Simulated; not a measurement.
# Charge state +2 of V_N-Sr_Al in AlN (P6_3mc), part 2 of 2

How does the lattice of AlN (P6_3mc) respond to V_N-Sr_Al at charge +2, and which states lie at the filling edge? The model is a cell of 72 host atoms with 1 site emptied and Sr put on another atom's site.

Plane-wave PAW DFT, r2SCAN; relaxation and single points of a defect supercell at fixed charge in a uniform background.

So far: Starting point; Geometry, r2SCAN.

## (2) Geometry, r2SCAN (continued)

Level of this step: plane-wave PAW DFT, r2SCAN; relaxation of all atoms of a defect supercell at fixed charge in a uniform background; PAW set soft_1.

The steps of the relaxation:

```csv
step,energy less that of the first step (eV),largest force component (eV/Å)
1,0.0000,8.3482
2,-5.2641,3.3485
3,-7.5380,2.3540
4,-8.7015,2.0457
5,-9.4542,0.8885
6,-9.7475,0.2220
7,-9.6949,0.5939
8,-9.7659,0.0552
9,-9.7666,0.0208
10,-9.7667,0.0166
```

Relaxation step 7 was tried and not accepted.

The atoms that moved most (Å, from the sites as typed, ahead of the random displacement, the mean shift of all atoms taken out):

```csv
atom,dx,dy,dz,length
Al33,0.019,0.010,-0.796,0.796
Sr57,-0.554,-0.292,-0.269,0.682
Al34,-0.437,0.225,0.215,0.536
Al26,-0.017,-0.474,0.210,0.519
N63,-0.034,-0.022,0.238,0.241
N38,-0.015,-0.006,0.215,0.215
Al36,0.005,0.000,0.160,0.160
Al61,0.111,0.066,-0.095,0.160
```

The largest force component ends at 0.0166 eV/Å, within the tolerance of 0.02 eV/Å. The energy fell by 9.77 eV, counted from the randomly displaced start.

The atoms nearest to the centre after the run:

```csv
atom,distance (Å)
Sr57,0.274
N58,2.501
N66,2.523
N63,2.582
Al26,2.875
Al34,2.891
N59,2.952
Al36,3.078
Al33,3.113
```

## (3) Levels and charges at this geometry

The relaxed structure is kept and the sampling changed to a 2×2×2 shifted mesh. This run also reports how far each state near the gap is spread.

The sampling is now a 2×2×2 shifted mesh.

qp2.point/input.yaml

```yaml
crystal:
  checkpoint: "../qp2.relax_smeared.run"
  host: checkpoint
total_charge: 2
basis:
  ecutwfc: 500
  xc_grid: 2
hamiltonian:
  xc: r2scan
  pseudopotentials: { kind: paw, paw: { folder: soft_1 } }
kpoints:
  mp_grid: { grid: [2, 2, 2], shift: [0.5, 0.5, 0.5] }
scf:
  occupations: { method: fermi_dirac, width: 0.01 }
  max_iter: 60
output:
  forces: true
  eigenvalues: true
  charged_corrections:
    epsilon: [4.49, 4.49, 4.72]
    static_epsilon: [8.15, 8.15, 9.65]
    defect_position: [0.666667, 0.5, 0.47]
  eigenstates: { localisation: true }
  populations: true
checkpoint:
  read: "../qp2.relax_smeared.run"
  write: "../qp2.point.run"
  compress: false
  write_wavefunctions: false
  write_every: 100000
```

Started as:

```
dft run input.yaml --threads 4 --pin off --max-ram 15073MiB --backend cpu --events-out ev --progress --plain --runs-dir out
```

Numbers of over 12 decimals in the logs are rounded to 6 here.

Output:

```text
[...]
crystal.checkpoint: the structure is that of <dir>, a `relax` run, at its step 10: its result, under r2scan at a charge of 2 e; 71 atoms read, 0 with a starting moment; crystal.structure_sha256 for this input is
[...]
Crystal: 71 atoms, lattice volume = 748.907 Å³
Basis set: ecut = 500 eV, 18913 PW (Γ), exchange–correlation on 144×144×150 points (8 copies of the dense FFT grid, shifted against one another)
Bands: 215, of which v1, the nominal top of the filled ones, is band 144 counted from 1 (143 counted from 0)
Symmetry: 1 space group operations
[...]
k-points: 4 of 8 (time reversal used)
[...]
SCF iter   6: F=-36065.626680 eV  HF=-36065.626680 eV  |F-HF|=1.48e-9  |Δ(HF+E_count)|=   9.51e-9  Δρ=3.98e-6  dr2=9.90e-8  dr2_τ=8.64e-9  ethr=3.47e-11  ⟨swp⟩=10.2  Hψ=5515  notcnv=0
SCF 1 converged in 6 iterations: F = -36065.626680 eV  dr2 = 9.90e-8
[...]
SCF converged after 6 iterations
Free energy (F): -36065.626680 eV
[...]
Internal energy: -36065.626680 eV  (E = F + TS)
E sigma→0 (E₀):  -36065.626680 eV
Fermi energy:    8.825830 eV
[...]
--- Forces (eV/Å), atoms counted from 1 ---
  atom   1  Al     0.01031573    -0.03643365    -0.01142779
  atom   2  Al    -0.02873922     0.00732120    -0.02305683
  [... 23 atoms left out ...]
  atom  26  Al    -0.03480751    -0.06065539    -0.01074786
  [... 6 atoms left out ...]
  atom  33  Al     0.03536007    -0.02576007    -0.00439101
  atom  34  Al    -0.01975948     0.03010920    -0.04558622
  [... 1 atom left out ...]
  atom  36  Al     0.04803700     0.01081885    -0.01560884
  [... 5 atoms left out ...]
  atom  42  N     -0.00742483    -0.04350435     0.03952071
  [... 14 atoms left out ...]
  atom  57  Sr     0.12727415    -0.01891728     0.06697920
  atom  58  N      0.06940362    -0.04902489     0.01843875
  atom  59  N     -0.04667487     0.00295120    -0.03160540
  [... 3 atoms left out ...]
  atom  63  N     -0.05892398     0.02156073     0.07490238
  [... 2 atoms left out ...]
  atom  66  N     -0.09509854     0.02422111    -0.04781452
  [... 5 atoms left out ...]
  max |Σ_I F_I| component: 1.89e-2 eV/Å
[...]
F Makov-Payne    = n/a  (the rows are of the electrons' constant alone; dft place-levels tells what screens the charge)
[...]
--- Band table (eV) ---
[...]
[... further k-points left out ...]
--- Löwdin populations: 71 sites ---
  site symbol       q [e]
     0     Al      1.8312
     1     Al      1.8225
  [... 23 atoms left out ...]
    25     Al      1.9118
  [... 6 atoms left out ...]
    32     Al      1.9109
    33     Al      1.9120
  [... 1 atom left out ...]
    35     Al      1.8958
  [... 5 atoms left out ...]
    41      N      6.0442
  [... 14 atoms left out ...]
    56     Sr      8.0655
    57      N      6.1672
    58      N      6.0624
  [... 3 atoms left out ...]
    62      N      6.1427
  [... 2 atoms left out ...]
    65      N      6.1670
  [... 5 atoms left out ...]
  spilling = 0.009046 (of n_electrons = 288.000000)
```

Run time: 82 s. Hardware: 4 threads of Arm Neoverse V2, shared host; peak memory 3.9 GiB; 5.4 min of CPU time.

Under r2SCAN at a 2×2×2 shifted mesh the largest force component on this structure is 0.13 eV/Å, so it isn't at rest in these settings.

From eigenstates.tsv, first k-point; energies on the run's zero. The participation number counts the atoms that a state is spread over, of 71; bands count from 0.

```csv
spin,band,energy (eV),occupation,participation,largest share on,share
both,138,6.638,2.00,34.8,N55,0.06
both,139,6.730,2.00,30.7,N66,0.10
both,140,6.766,2.00,32.7,N58,0.07
both,141,7.007,2.00,11.5,N66,0.21
both,142,7.238,2.00,6.8,N63,0.34
both,143,7.355,2.00,7.3,N58,0.25
both,144,10.403,0.00,8.9,Sr57,0.19
both,145,12.051,0.00,9.9,Sr57,0.18
both,146,12.139,0.00,18.7,Sr57,0.15
both,147,12.356,0.00,25.0,Al34,0.11
both,148,12.603,0.00,20.9,Al26,0.13
```

Under r2SCAN at the first k-point of a 2×2×2 shifted mesh, the highest filled state is spread over 7 of 71 atoms, and the lowest empty one, 3.05 eV above it, is spread over 9 of 71 atoms.

Valence electrons by atom (Löwdin), nearest atoms first, with the excess over far atoms of the same element, which can also hold differences between inequivalent host sites (the log counts sites from 0):

```csv
atom,distance from the centre (Å),electrons,excess
Sr57,0.27,8.066,-
N58,2.50,6.167,0.108
N66,2.52,6.167,0.108
N63,2.58,6.143,0.084
Al26,2.88,1.912,0.067
Al34,2.89,1.912,0.067
N59,2.95,6.062,0.003
Al36,3.08,1.896,0.051
```

From the caveats of place-levels on the r2SCAN run of this state at a 2×2×2 shifted mesh, each cut to its opening words:

- charge +2: it parts from the run that its charge is read beside by 2 carriers, of which the mean alone is read, by its potential at epsilon [4.49, 4.49, 4.72], taken for [...]
- charge +2: its alignment with the host at atomic sites is doubtful: the mean over the far sites moves by -0.0725 eV from their farther parts to their nearer, more than [...]
- charge +2: the far atoms show a dipole or second moment of the defect's charge, for which the correction takes or leaves out 0.471 eV: further moments aren't read, and [...]

## (4) What came out

| Property | Result |
| --- | --- |
| charge | +2 |
| total moment | none, the run has no spin polarisation |
| energy gained in the first finished relaxation of this state as set up | 9.77 eV, from the randomly displaced start |
| largest displacement from the ideal sites | 0.80 Å |
| atoms nearest to the centre | Sr 0.27, N 2.50, N 2.52, N 2.58, Al 2.88, Al 2.89 Å |
| correction by place-levels, image charge and alignment (r2SCAN) | 1.13 eV |
| highest filled state at the first k-point | spread over 7 of 71 atoms |
| lowest empty state at the first k-point | 3.05 eV above it, spread over 9 of 71 atoms |

**Reading.** At charge +2 the cell relaxes by 9.77 eV from its start (a figure that depends in part on that start) in its first finished relaxation; after the last one (r2SCAN) atoms stand up to 0.80 Å from the ideal sites; at the first k-point the highest filled state is spread over 7 of 71 atoms and the lowest empty one lies 3.05 eV above it. place-levels (r2SCAN) holds charge +2 at 0 μB (lowest) and 2 μB (1.69 eV over the lowest), and puts (+3/+2) at -0.26 eV (with band filling) and (+2/+1) at 1.50 eV above the valence top, with a gap of 4.88 eV. The energy fell by 9.767 eV from the randomly displaced start; against the sites as typed, Al33 ends farthest off, by 0.80 Å, once the mean shift is taken out. Against a neutral run at the same places, place-levels reads the difference in charge as narrow (1.16 Å where it is widest against the cell, wide from 1.40 Å); the carrier so read can be that of either run. Fixed occupations did not converge here, and a width of 0.01 eV did. What this leaves open: r2SCAN makes the gap too small and tends to spread out bound carriers; force components of up to 0.13 eV/Å remain in a run at the final settings.

[Logs are printed without paths, hosts, clocks, repeated set-up lines and the standing remarks that a program may print on its own settings, such as how far it seeks lower states.]

[Hosts, paths, dates, database ids (printed as entryN), source tags and the programs' standing remarks are cut or masked in the printed files.]

[A defect's name tells the site on which it was built; relaxed atoms can leave that site.]

[For some hosts the program warned that the k-mesh of the response run may be too coarse for force constants and the static dielectric constant; such warnings are not shown here.]
